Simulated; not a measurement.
**The vacancy V_O in SrO (Fm-3m) at charge −1**

Wanted: the geometry of V_O at charge −1 in SrO (Fm-3m), and the states that it brings. We take a cell of 54 host atoms with 1 O taken out.

Method: plane-wave PAW DFT, r2SCAN; relaxation and single points of a defect supercell at fixed charge in a uniform background.

### Step 1. The starting structure

The cell holds 53 atoms: 27 Sr and 26 O. Its edges and angles: a = 10.947 Å, b = 10.947 Å, c = 10.947 Å, α = 60.0°, β = 60.0°, γ = 60.0°. It derives from SrO (space group Fm-3m). Nearest the centre at fractional (0.667, 0.667, 0.333): Sr27 at 2.58 Å, Sr31 at 2.58 Å, Sr43 at 2.58 Å, Sr33 at 2.58 Å, Sr45 at 2.58 Å, Sr49 at 2.58 Å, O46 at 3.65 Å, O48 at 3.65 Å. The cell carries charge −1.

The host's dielectric constants go in as inputs: 3.86 for the electrons alone, 21.43 with the ions, computed on the host (DFPT, PBEsol, on the r2SCAN cell), and a cell off the functional's own equilibrium shifts the ionic part.

The cell's shortest repeat is 10.9 Å.

The run is spin-polarised, with the moment locked to 1 μB.

### Step 2. Geometry, r2SCAN

Each atom starts 0.05 Å or so off its site in a random direction: a symmetric start keeps its symmetry, and would miss off-centre moves and Jahn–Teller distortions. Forces are taken at one point at (¼, ¼, ¼). The cell holds 1 electron more than the neutral one, with a uniform background that keeps it neutral on the whole. The electron count is odd, so at least one spin is unpaired; this run locks the moment at 1 μB.

File qm1_M1.relax/input.yaml:

```yaml
crystal:
  lattice:
    - [0.0, 7.74040792, 7.74040792]
    - [7.74040792, 0.0, 7.74040792]
    - [7.74040792, 7.74040792, 0.0]
  atoms:
    - { symbol: Sr, position: [0.16666667, 0.16666667, 0.16666667] }
    - { symbol: O, position: [0.0, 0.0, 0.0] }
    - { symbol: Sr, position: [0.16666667, 0.16666667, 0.5] }
    - { symbol: O, position: [0.0, 0.0, 0.33333333] }
    - { symbol: Sr, position: [0.16666667, 0.16666667, 0.83333333] }
    - { symbol: O, position: [0.0, 0.0, 0.66666667] }
    - { symbol: Sr, position: [0.16666667, 0.5, 0.16666667] }
    - { symbol: O, position: [0.0, 0.33333333, 0.0] }
    - { symbol: Sr, position: [0.16666667, 0.5, 0.5] }
    - { symbol: O, position: [0.0, 0.33333333, 0.33333333] }
    - { symbol: Sr, position: [0.16666667, 0.5, 0.83333333] }
    - { symbol: O, position: [0.0, 0.33333333, 0.66666667] }
    - { symbol: Sr, position: [0.16666667, 0.83333333, 0.16666667] }
    - { symbol: O, position: [0.0, 0.66666667, 0.0] }
    - { symbol: Sr, position: [0.16666667, 0.83333333, 0.5] }
    - { symbol: O, position: [0.0, 0.66666667, 0.33333333] }
    - { symbol: Sr, position: [0.16666667, 0.83333333, 0.83333333] }
    - { symbol: O, position: [0.0, 0.66666667, 0.66666667] }
    - { symbol: Sr, position: [0.5, 0.16666667, 0.16666667] }
    - { symbol: O, position: [0.33333333, 0.0, 0.0] }
    - { symbol: Sr, position: [0.5, 0.16666667, 0.5] }
    - { symbol: O, position: [0.33333333, 0.0, 0.33333333] }
    - { symbol: Sr, position: [0.5, 0.16666667, 0.83333333] }
    - { symbol: O, position: [0.33333333, 0.0, 0.66666667] }
    - { symbol: Sr, position: [0.5, 0.5, 0.16666667] }
    - { symbol: O, position: [0.33333333, 0.33333333, 0.0] }
    - { symbol: Sr, position: [0.5, 0.5, 0.5] }
    - { symbol: O, position: [0.33333333, 0.33333333, 0.33333333] }
    - { symbol: Sr, position: [0.5, 0.5, 0.83333333] }
    - { symbol: O, position: [0.33333333, 0.33333333, 0.66666667] }
    - { symbol: Sr, position: [0.5, 0.83333333, 0.16666667] }
    - { symbol: O, position: [0.33333333, 0.66666667, 0.0] }
    - { symbol: Sr, position: [0.5, 0.83333333, 0.5] }
    - { symbol: O, position: [0.33333333, 0.66666667, 0.33333333] }
    - { symbol: Sr, position: [0.5, 0.83333333, 0.83333333] }
    - { symbol: O, position: [0.33333333, 0.66666667, 0.66666667] }
    - { symbol: Sr, position: [0.83333333, 0.16666667, 0.16666667] }
    - { symbol: O, position: [0.66666667, 0.0, 0.0] }
    - { symbol: Sr, position: [0.83333333, 0.16666667, 0.5] }
    - { symbol: O, position: [0.66666667, 0.0, 0.33333333] }
    - { symbol: Sr, position: [0.83333333, 0.16666667, 0.83333333] }
    - { symbol: O, position: [0.66666667, 0.0, 0.66666667] }
    - { symbol: Sr, position: [0.83333333, 0.5, 0.16666667] }
    - { symbol: O, position: [0.66666667, 0.33333333, 0.0] }
    - { symbol: Sr, position: [0.83333333, 0.5, 0.5] }
    - { symbol: O, position: [0.66666667, 0.33333333, 0.33333333] }
    - { symbol: Sr, position: [0.83333333, 0.5, 0.83333333] }
    - { symbol: O, position: [0.66666667, 0.33333333, 0.66666667] }
    - { symbol: Sr, position: [0.83333333, 0.83333333, 0.16666667] }
    - { symbol: O, position: [0.66666667, 0.66666667, 0.0] }
    - { symbol: Sr, position: [0.83333333, 0.83333333, 0.5] }
    - { symbol: Sr, position: [0.83333333, 0.83333333, 0.83333333] }
    - { symbol: O, position: [0.66666667, 0.66666667, 0.66666667] }
  host:
    repeats: [3, 3, 3]
    atoms:
      - { symbol: Sr, position: [0.5, 0.5, 0.5] }
      - { symbol: O, position: [0.0, 0.0, 0.0] }
total_charge: -1
basis:
  ecutwfc: 500
  xc_grid: 2
hamiltonian:
  xc: r2scan
  pseudopotentials: { kind: paw, paw: { folder: soft_1 } }
kpoints:
  mp_grid: { grid: [1, 1, 1], shift: [0.25, 0.25, 0.25] }
magnetization:
  spin_polarized: true
  initial_magnetization: 1
  spin_locking: { lock_magnetization: hard }
scf:
  occupations: { method: fixed }
  max_iter: 60
output:
  forces: true
  charged_corrections:
    epsilon: 3.86
    static_epsilon: 21.43
    defect_position: [0.666667, 0.666667, 0.333333]
relax:
  f_tol: 0.02
  max_steps: 80
  random_displacement: { amplitude: 0.05, seed: 172 }
checkpoint:
  write: "../qm1_M1.relax.run"
  compress: false
  write_wavefunctions: true
  write_every: 100000
```

The run is started by

```
dft run input.yaml --threads 8 --pin off --max-ram 15073MiB --backend cpu --events-out ev --progress --plain --runs-dir out
```

Numbers of over 12 decimals in the logs are rounded to 6 here.

Log:

```text
[... repeated set-up lines and file paths are left out, and long positions are rounded to six places ...]
Warning: This run holds its total moment fixed (magnetization.spin_locking.lock_magnetization: hard) and mixes its density by anderson or broyden (scf.mixing.algorithm, typed or taken by auto). [...]
Engine: dft, x86_64-unknown-linux-gnu
Pseudopotentials: kind: paw
Pseudopotential: Sr, paw, valence charge 10, recommended cutoff 500 eV (meta_gga), soft_1/Sr.paw
Pseudopotential: O, paw, valence charge 6, recommended cutoff 500 eV (meta_gga), soft_1/O.paw
Functional definition: r2SCAN
  parameter k0 = 0.174
  parameter k1 = 0.065
  parameter a1 = 4.9479
  exchange = r2scan_x(k0 = k0, k1 = k1, a1 = a1)
  correlation = r2scan_c
Crystal: 53 atoms, lattice volume = 927.516 Å³
Basis set: ecut = 500 eV, 23505 PW (Γ), exchange–correlation on 160×160×160 points (8 copies of the dense FFT grid, shifted against one another)
Bands: 267, of which v1, the nominal top of the filled ones, is band 214 counted from 1 (213 counted from 0)
Symmetry: 1 space group operations
k-points: 1
Non-local potential: Sr, projectors of the file, l = 0: 3, l = 1: 2, l = 2: 2
Non-local potential: O, projectors of the file, l = 0: 2, l = 1: 2, l = 2: 1
PAW form: soft (Blöchl's): semilocal exchange-correlation on the pseudo side does not see the compensation charge
PAW frozen core: Sr, regenerated for the run's functional (the file was generated under x = pbe(κ = 0.804, μ = 0.219515), c = pbe(β = 0.066725))
PAW frozen core: O, regenerated for the run's functional (the file was generated under x = pbe(κ = 0.804, μ = 0.219515), c = pbe(β = 0.066725))
PAW one-centre angular grid: Sr, 302 points (default); XC on 160 Gauss nodes
PAW one-centre angular grid: O, 302 points (default); XC on 160 Gauss nodes
Initial density: superposition of atomic densities (chi_scale 0.1, normalization cell, long waves kept (reshape's long-wave potential 0.33 eV rms))
Starting moments: Σ|m| = 1 μB on 53 of 53 sites
Initial wavefunctions: pseudopotential atomic-orbital guess
Functional: x = r2scan, c = r2scan; τ floored in thin density (d = 2e-4 eV/Å³)
SCF iter   1: F=—  HF=-110849.321217 eV  |F-HF|=—  |Δ(HF+E_count)|=         —  Δρ=4.15e-2 (↑4.15e-2 ↓4.07e-2)  dr2=5.77e1  dr2_τ=4.87e-1  dr2_m=1.83e-2  M=1.000 μB ∫|m|=1.013 μB  β_m=1.20  ethr=3.10e-3  ⟨swp⟩=11.5  Hψ=2527  notcnv=0  defer=106
preconditioner: auto → Resta (q_TF=auto, 2.397 Å⁻¹)  ε∞=3.2  [insulator: Δε(μ)=0.067 eV  Ē_g=15.900 eV  n_scr=180 (ndim 8)  ℏωp=23.5 eV  f_vac=0.000  ε∞_Penn≈3.2]
spin=Collinear: Resta preconditioning applied to the charge; magnetization (m = ρ↑ − ρ↓) channel mixes plain (no charge-response kernel on spin).
SCF iter   2: F=—  HF=-110843.939607 eV  |F-HF|=—  |Δ(HF+E_count)|=    5.38e0  Δρ=1.53e-2 (↑1.53e-2 ↓1.53e-2)  dr2=1.07e1  dr2_τ=2.11e-1  dr2_m=1.77e-3  M=1.000 μB ∫|m|=1.124 μB  β_m=1.20  ethr=3.10e-3  ⟨swp⟩=5.5  Hψ=1272  notcnv=0  defer=105  κ⁻¹=1.0e0(r=1)
SCF iter   3: F=—  HF=-110844.218207 eV  |F-HF|=—  |Δ(HF+E_count)|=   2.79e-1  Δρ=9.67e-3 (↑9.67e-3 ↓9.62e-3)  dr2=4.47e0  dr2_τ=3.32e-2  dr2_m=1.71e-3  M=1.000 μB ∫|m|=1.148 μB  β_m=1.20  ethr=2.50e-3  ⟨swp⟩=5.0  Hψ=624  notcnv=0  defer=107  κ⁻¹=3.3e-2(r=2)
SCF iter   4: F=—  HF=-110845.593730 eV  |F-HF|=—  |Δ(HF+E_count)|=    1.38e0  Δρ=4.07e-3 (↑4.02e-3 ↓4.07e-3)  dr2=7.65e-1  dr2_τ=4.97e-3  dr2_m=9.04e-4  M=1.000 μB ∫|m|=1.210 μB  β_m=1.20  ethr=1.05e-3  ⟨swp⟩=6.5  Hψ=1651  notcnv=0  defer=102  κ⁻¹=6.7e-3(r=3)
SCF iter   5: F=—  HF=-110845.717539 eV  |F-HF|=—  |Δ(HF+E_count)|=   1.24e-1  Δρ=2.14e-3 (↑2.13e-3 ↓2.14e-3)  dr2=1.72e-1  dr2_τ=1.76e-3  dr2_m=4.45e-4  M=1.000 μB ∫|m|=1.198 μB  β_m=1.20  ethr=1.79e-4  ⟨swp⟩=4.5  Hψ=740  notcnv=0  defer=102  κ⁻¹=1.5e-3(r=4)
SCF iter   6: F=—  HF=-110845.757059 eV  |F-HF|=—  |Δ(HF+E_count)|=   3.95e-2  Δρ=1.02e-3 (↑1.02e-3 ↓8.64e-4)  dr2=2.97e-2  dr2_τ=3.46e-4  dr2_m=6.38e-4  M=1.000 μB ∫|m|=1.191 μB  β_m=1.20  ethr=4.03e-5  ⟨swp⟩=5.0  Hψ=914  notcnv=0  defer=103  κ⁻¹=2.3e-4(r=5)
SCF iter   7: F=—  HF=-110845.769167 eV  |F-HF|=—  |Δ(HF+E_count)|=   1.21e-2  Δρ=7.38e-4 (↑7.38e-4 ↓5.50e-4)  dr2=2.10e-2  dr2_τ=1.04e-4  dr2_m=2.68e-4  M=1.000 μB ∫|m|=1.185 μB  β_m=1.20  ethr=6.97e-6  ⟨swp⟩=4.5  Hψ=783  notcnv=0  defer=103  κ⁻¹=7.6e-5(r=6)
SCF iter   8: F=—  HF=-110845.773922 eV  |F-HF|=—  |Δ(HF+E_count)|=   4.76e-3  Δρ=6.00e-4 (↑6.00e-4 ↓4.63e-4)  dr2=1.62e-2  dr2_τ=5.74e-5  dr2_m=1.23e-4  M=1.000 μB ∫|m|=1.179 μB  β_m=1.20  ethr=4.91e-6  ⟨swp⟩=4.0  Hψ=695  notcnv=0  defer=103  κ⁻¹=2.2e-5(r=7)
SCF iter   9: F=—  HF=-110845.776017 eV  |F-HF|=—  |Δ(HF+E_count)|=   2.09e-3  Δρ=3.96e-4 (↑3.96e-4 ↓3.10e-4)  dr2=6.98e-3  dr2_τ=2.74e-5  dr2_m=4.43e-5  M=1.000 μB ∫|m|=1.176 μB  β_m=1.20  ethr=3.80e-6  ⟨swp⟩=4.0  Hψ=779  notcnv=0  defer=103  κ⁻¹=9.4e-6(r=8)
SCF iter  10: F=—  HF=-110845.778506 eV  |F-HF|=—  |Δ(HF+E_count)|=   2.49e-3  Δρ=1.77e-4 (↑1.77e-4 ↓1.63e-4)  dr2=1.25e-3  dr2_τ=8.78e-6  dr2_m=1.60e-5  M=1.000 μB ∫|m|=1.180 μB  β_m=1.20  ethr=1.64e-6  ⟨swp⟩=3.5  Hψ=917  notcnv=0  defer=103  κ⁻¹=3.9e-5(r=8)
SCF iter  11: F=—  HF=-110845.778840 eV  |F-HF|=—  |Δ(HF+E_count)|=   3.34e-4  Δρ=9.17e-5 (↑9.01e-5 ↓9.17e-5)  dr2=3.71e-4  dr2_τ=2.51e-6  dr2_m=7.53e-6  M=1.000 μB ∫|m|=1.182 μB  β_m=1.20  ethr=2.94e-7  ⟨swp⟩=2.5  Hψ=876  notcnv=0  defer=103  κ⁻¹=4.1e-5(r=8)
SCF iter  12: F=—  HF=-110845.778914 eV  |F-HF|=—  |Δ(HF+E_count)|=   7.40e-5  Δρ=4.28e-5 (↑3.62e-5 ↓4.28e-5)  dr2=5.93e-5  dr2_τ=4.83e-7  dr2_m=1.99e-6  M=1.000 μB ∫|m|=1.182 μB  β_m=1.20  ethr=8.69e-8  ⟨swp⟩=4.0  Hψ=772  notcnv=0  defer=103  κ⁻¹=1.5e-4(r=8)
SCF iter  13: F=—  HF=-110845.778912 eV  |F-HF|=—  |Δ(HF+E_count)|=   1.96e-6  Δρ=2.11e-5 (↑2.11e-5 ↓1.99e-5)  dr2=1.52e-5  dr2_τ=1.34e-7  dr2_m=3.41e-7  M=1.000 μB ∫|m|=1.182 μB  β_m=1.20  ethr=1.39e-8  ⟨swp⟩=4.0  Hψ=795  notcnv=0  defer=103  κ⁻¹=8.0e-5(r=8)
SCF iter  14: F=—  HF=-110845.778916 eV  |F-HF|=—  |Δ(HF+E_count)|=   3.70e-6  Δρ=1.39e-5 (↑1.39e-5 ↓1.12e-5)  dr2=5.39e-6  dr2_τ=5.00e-8  dr2_m=3.44e-7  M=1.000 μB ∫|m|=1.182 μB  β_m=1.20  ethr=2.34e-9  ⟨swp⟩=7.0  Hψ=1485  notcnv=0  κ⁻¹=3.7e-4(r=8)
SCF iter  15: F=—  HF=-110845.778917 eV  |F-HF|=—  |Δ(HF+E_count)|=   1.19e-6  Δρ=8.09e-6 (↑8.09e-6 ↓5.12e-6)  dr2=1.63e-6  dr2_τ=1.43e-8  dr2_m=1.05e-7  M=1.000 μB ∫|m|=1.182 μB  β_m=1.20  ethr=1.26e-9  ⟨swp⟩=6.0  Hψ=1405  notcnv=0  κ⁻¹=7.8e-5(r=8)
SCF iter  16: F=—  HF=-110845.778918 eV  |F-HF|=—  |Δ(HF+E_count)|=   1.14e-6  Δρ=6.07e-6 (↑6.07e-6 ↓3.62e-6)  dr2=9.60e-7  dr2_τ=6.83e-9  dr2_m=4.63e-8  M=1.000 μB ∫|m|=1.182 μB  β_m=1.20  ethr=3.83e-10  ⟨swp⟩=4.5  Hψ=1347  notcnv=0  κ⁻¹=1.7e-5(r=8)
[...]
SCF iter   6: F=—  HF=-110846.346185 eV  |F-HF|=—  |Δ(HF+E_count)|=   1.72e-3  Δρ=1.14e-5 (↑1.14e-5 ↓9.75e-6)  dr2=4.74e-6  dr2_τ=4.21e-8  dr2_m=7.55e-8  M=1.000 μB ∫|m|=1.173 μB  β_m=1.20  ethr=7.68e-9  ⟨swp⟩=2.0  Hψ=740  notcnv=0  defer=96  κ⁻¹=5.6e-5(r=5)
SCF iter   7: F=—  HF=-110846.346186 eV  |F-HF|=—  |Δ(HF+E_count)|=   1.72e-6  Δρ=6.25e-6 (↑6.25e-6 ↓5.91e-6)  dr2=1.16e-6  dr2_τ=1.24e-8  dr2_m=5.54e-8  M=1.000 μB ∫|m|=1.173 μB  β_m=1.20  ethr=1.11e-9  ⟨swp⟩=3.5  Hψ=756  notcnv=0  defer=96  κ⁻¹=3.1e-5(r=6)
SCF iter   8: F=—  HF=-110846.346187 eV  |F-HF|=—  |Δ(HF+E_count)|=   5.77e-7  Δρ=4.26e-6 (↑4.18e-6 ↓4.26e-6)  dr2=4.52e-7  dr2_τ=7.34e-9  dr2_m=5.54e-9  M=1.000 μB ∫|m|=1.173 μB  β_m=1.20  ethr=2.73e-10  ⟨swp⟩=3.0  Hψ=839  notcnv=0  defer=96  κ⁻¹=5.4e-6(r=7)
SCF iter   9: F=—  HF=-110846.346187 eV  |F-HF|=—  |Δ(HF+E_count)|=   1.40e-7  Δρ=2.70e-6 (↑2.70e-6 ↓2.34e-6)  dr2=1.50e-7  dr2_τ=2.44e-9  dr2_m=5.42e-9  M=1.000 μB ∫|m|=1.173 μB  β_m=1.20  ethr=1.06e-10  ⟨swp⟩=2.0  Hψ=678  notcnv=0  defer=96  κ⁻¹=2.9e-6(r=8)
SCF iter  10: F=—  HF=-110846.346187 eV  |F-HF|=—  |Δ(HF+E_count)|=   1.97e-8  Δρ=1.04e-6 (↑1.04e-6 ↓9.60e-7)  dr2=3.25e-8  dr2_τ=3.58e-10  dr2_m=8.07e-10  M=1.000 μB ∫|m|=1.173 μB  β_m=1.20  ethr=2.34e-11  ⟨swp⟩=4.5  Hψ=1401  notcnv=0  κ⁻¹=1.2e-5(r=8)
SCF iter  11: F=-110846.346187 eV  HF=-110846.346187 eV  |F-HF|=5.09e-10  |Δ(HF+E_count)|=   1.35e-8  Δρ=4.77e-7 (↑4.77e-7 ↓4.15e-7)  dr2=7.34e-9  dr2_τ=8.56e-11  dr2_m=2.68e-10  M=1.000 μB ∫|m|=1.173 μB  ethr=7.60e-12  ⟨swp⟩=3.5  Hψ=1345  notcnv=0
SCF 5 converged in 11 iterations: F = -110846.346187 eV  dr2 = 7.34e-9
relax step   5: F+E_penalty+E_count = -110846.34618720 eV  Δ(F+E_penalty+E_count) = -4.377e-3 eV  max|allowed force component| = 1.416e-2 eV/Å  Δτ_max = 0.0114 Å  (11 SCF iters, accepted)
NSCF: frozen V_eff on 1 k-points
the band table was solved once a step of the walk had ended and its energy, with any forces and stress, was formed, with the checks that follow a solve (2827 applications of the Hamiltonian). They found nothing against the state; [...]
iter 1 solved again at ethr=1.74e-12 eV; its pass at ethr=3.10e-3 eV (dr2=7.44e-9 eV) is discarded
SCF iter   1: F=—  HF=-110846.346187 eV  |F-HF|=—  |Δ(HF+E_count)|=         —  Δρ=4.78e-7 (↑4.78e-7 ↓4.16e-7)  dr2=7.33e-9  dr2_τ=8.54e-11  dr2_m=2.69e-10  M=1.000 μB ∫|m|=1.173 μB  β_m=1.20  ethr=1.74e-12  ⟨swp⟩=2.0  Hψ=1851  notcnv=0
SCF iter   2: F=-110846.346187 eV  HF=-110846.346187 eV  |F-HF|=5.97e-10  |Δ(HF+E_count)|=  4.80e-10  Δρ=3.59e-7 (↑3.59e-7 ↓3.13e-7)  dr2=5.12e-9  dr2_τ=3.76e-11  dr2_m=3.90e-11  M=1.000 μB ∫|m|=1.173 μB  ethr=1.72e-12  ⟨swp⟩=3.0  Hψ=972  notcnv=0
SCF 6 converged in 2 iterations: F = -110846.346187 eV  dr2 = 5.12e-9
NSCF: frozen V_eff on 1 k-points
the band table was solved once a step of the walk had ended and its energy, with any forces and stress, was formed, with the checks that follow a solve (1913 applications of the Hamiltonian). They found nothing against the state; [...]
SCF converged after 2 iterations
Stability not checked: this state was not tested for a lower state beside it, because the mixer in use, unlike msr1, does not test its closes by its own steps (another_mixer; see scf.mixing.algorithm and scf.lower_state_search)
Magnetization: 1.0000 μB (214.0000 up, 213.0000 down)
Absolute magnetization: 1.1664 μB (∫|ρ↑−ρ↓|, with the PAW one-centre terms)
Spin contamination: 0.0007 ħ² per cell (⟨S²⟩ above its minimum at these occupations)
Per-site moments (μB) at R_I (Å): [(0.010179, 1.058497), (-0.00133211, 1.036287), (0.010048, 1.059033), [... 50 left out ...]
Free energy (F): -110846.346187 eV
Harris-Foulkes:  -110846.346187 eV  (|F-HF|=5.97e-10)
Internal energy: -110846.346187 eV  (E = F + TS)
E sigma→0 (E₀):  -110846.346187 eV
Fermi energy:    11.610693 (↑ 11.610693, ↓ 10.516143) eV
--- Per-component energies (eV) ---
  E_band       = -1955.292426
  E_kinetic    = 10799.996071
  E_local      = -24133.170360  (includes V_loc(G=0)·N_el)
  E_nonlocal   = 7625.387033
  E_hartree    = 6510.321676
  E_xc         = -6364.632920
  E_vxc        = -7354.404936  (∫ρ·V_xc dr)
  E_paw        = -77496.668933  (= ΣΔE_a)
  E_vpaw       = -2333.908825  (= ΣTr[D̂ρ^β])
  E_aug_tail   = 0.007287  (compensation charges beyond the density's cutoff)
  E_vtau       = 420.158027  (kinetic-family band-sum trace: ∫τ·v_τ [+ j·A + Jᵃ·Aᵃ] dr)
  E_ewald      = -27782.812594
  E_core_change = -4.773447  (= ΣΔE_core)
  E_smearing   = -0.000000  (= −TS)
  E_closure    = -0.000000  (closes the sum)
  E_deformation_potential = -18.475158  (in the stress; not in F)
  Σ components = -110846.346187   (vs F -110846.346187, Δ=0.00e0)
--- Forces (eV/Å), atoms counted from 1 ---
  atom   1  Sr     0.00467855    -0.00041864    -0.00188650
  atom   2  O      0.00249949     0.00662593    -0.00312414
  [... 24 atoms left out ...]
  atom  27  Sr     0.00675251     0.00293074    -0.00462649
  [... 3 atoms left out ...]
  atom  31  Sr    -0.00604624     0.00209948     0.00699591
  [... 1 atom left out ...]
  atom  33  Sr    -0.00432481    -0.00077434    -0.00810943
  [... 2 atoms left out ...]
  atom  36  O      0.00723925    -0.00739428    -0.00158626
  [... 3 atoms left out ...]
  atom  40  O      0.00654761     0.00057564     0.00842523
  [... 2 atoms left out ...]
  atom  43  Sr    -0.00239557    -0.00167082     0.00690214
  [... 1 atom left out ...]
  atom  45  Sr    -0.00342606     0.00530580    -0.01314852
  [... 2 atoms left out ...]
  atom  48  O     -0.00027164     0.00370618     0.00140243
  atom  49  Sr    -0.00905794    -0.01103050    -0.00780807
  [... 3 atoms left out ...]
  atom  53  O      0.00826641     0.00210434     0.00860639
  max |Σ_I F_I| component: 1.72e-3 eV/Å
--- Charged-cell corrections in eV (Makov–Payne, q = -1.000 e, ε = 21.430) ---
  F (periodic)     = -110846.346187  (uncorrected; the corrections below are reported, never added to it)
  E_corr1          = +0.099502  (monopole, q²α_M/2εL)
  F Makov-Payne    = -110846.246685  (F + E_corr1; no measured alignment; for a localised charge, not one spread in a band: unchecked)
  no potential alignment in this run, which stands beside a crystal: run the host's input off dft write-host-input, and read the two finished runs by dft place-levels (neither reads a slab, a wire or a sheet, whose cell leaves a vacuum)
--- Band table (eV) ---
  k-point 0 ↑: bands = ["-25.9485", "-25.8965", "-25.8848", "-25.8741", [... 259 left out ...] "15.3851", "15.3965", "15.4049", "15.5894"]
  k-point 0 ↓: bands = ["-25.9374", "-25.8856", "-25.8737", "-25.8639", [... 259 left out ...] "15.4137", "15.4287", "15.4338", "15.6164"]
--- Relaxed structure (5 steps of the walk, 4 accepted, 0 SCFs on fresh bases) ---
  F+E_penalty+E_count = -110846.34618720 eV   max|allowed force component| = 1.416e-2 eV/Å
  atoms:
    - { symbol: Sr, position: [0.166749, 0.165762, 0.167494] }
    - { symbol: O, position: [7.077033840285338e-5, 1.0512124629653423e-5, -0.000266] }
    [... 24 atoms left out ...]
    - { symbol: Sr, position: [0.495380, 0.494394, 0.504891] }
    [... 3 atoms left out ...]
    - { symbol: Sr, position: [0.494240, 0.838337, 0.161776] }
    [... 1 atom left out ...]
    - { symbol: Sr, position: [0.495310, 0.837765, 0.505246] }
    [... 2 atoms left out ...]
    - { symbol: O, position: [0.332969, 0.665769, 0.667759] }
    [... 3 atoms left out ...]
    - { symbol: O, position: [0.666827, -0.000602, 0.334385] }
    [... 2 atoms left out ...]
    - { symbol: Sr, position: [0.837610, 0.494143, 0.162845] }
    [... 1 atom left out ...]
    - { symbol: Sr, position: [0.838807, 0.494105, 0.505712] }
    [... 2 atoms left out ...]
    - { symbol: O, position: [0.665817, 0.331591, 0.669000] }
    - { symbol: Sr, position: [0.837656, 0.837869, 0.162848] }
    [... 3 atoms left out ...]
    - { symbol: O, position: [0.666411, 0.666295, 0.668208] }
```

Wall time 2.3 min (8 threads of Intel Xeon Platinum 8375C at 2.90GHz (Ice Lake), shared host); peak memory 3.9 GiB; 17 min of CPU time.

The steps of the relaxation:

```tsv
step	energy less that of the first step (eV)	largest force component (eV/Å)
1	0.0000	1.0071
2	-0.2322	0.9055
3	-0.5629	0.0893
4	-0.5590	0.0811
5	-0.5673	0.0142
```

Relaxation step 4 was tried and not accepted.

The atoms that moved most (Å, from the sites as typed, ahead of the random displacement, the mean shift of all atoms taken out):

```tsv
atom	dx	dy	dz	length
Sr31	0.002	-0.085	0.001	0.085
Sr45	-0.001	0.084	0.003	0.084
Sr33	0.076	0.001	0.004	0.076
Sr49	0.006	0.001	0.075	0.075
Sr43	-0.074	0.001	-0.006	0.074
Sr27	-0.005	-0.001	-0.073	0.073
O10	-0.014	0.009	0.005	0.017
O48	0.005	0.008	-0.014	0.017
```

The largest force component ends at 0.0142 eV/Å, within the tolerance of 0.02 eV/Å. The energy fell by 0.57 eV, counted from the randomly displaced start.

The atoms nearest to the centre after the run:

```tsv
atom	distance (Å)
Sr49	2.649
Sr33	2.655
Sr43	2.655
Sr27	2.659
Sr31	2.663
Sr45	2.667
O14	3.649
O40	3.649
O38	3.654
O36	3.657
O16	3.658
O22	3.659
O50	3.659
O53	3.662
O34	3.662
O46	3.665
```

(Continued in part 2 of 2.)

[Logs are printed without paths, hosts, clocks, repeated set-up lines and the standing remarks that a program may print on its own settings, such as how far it seeks lower states.]

[Hosts, paths, dates, database ids (printed as entryN), source tags and the programs' standing remarks are cut or masked in the printed files.]

[A defect's name tells the site on which it was built; relaxed atoms can leave that site.]

[For some hosts the program warned that the k-mesh of the response run may be too coarse for force constants and the static dielectric constant; such warnings are not shown here.]
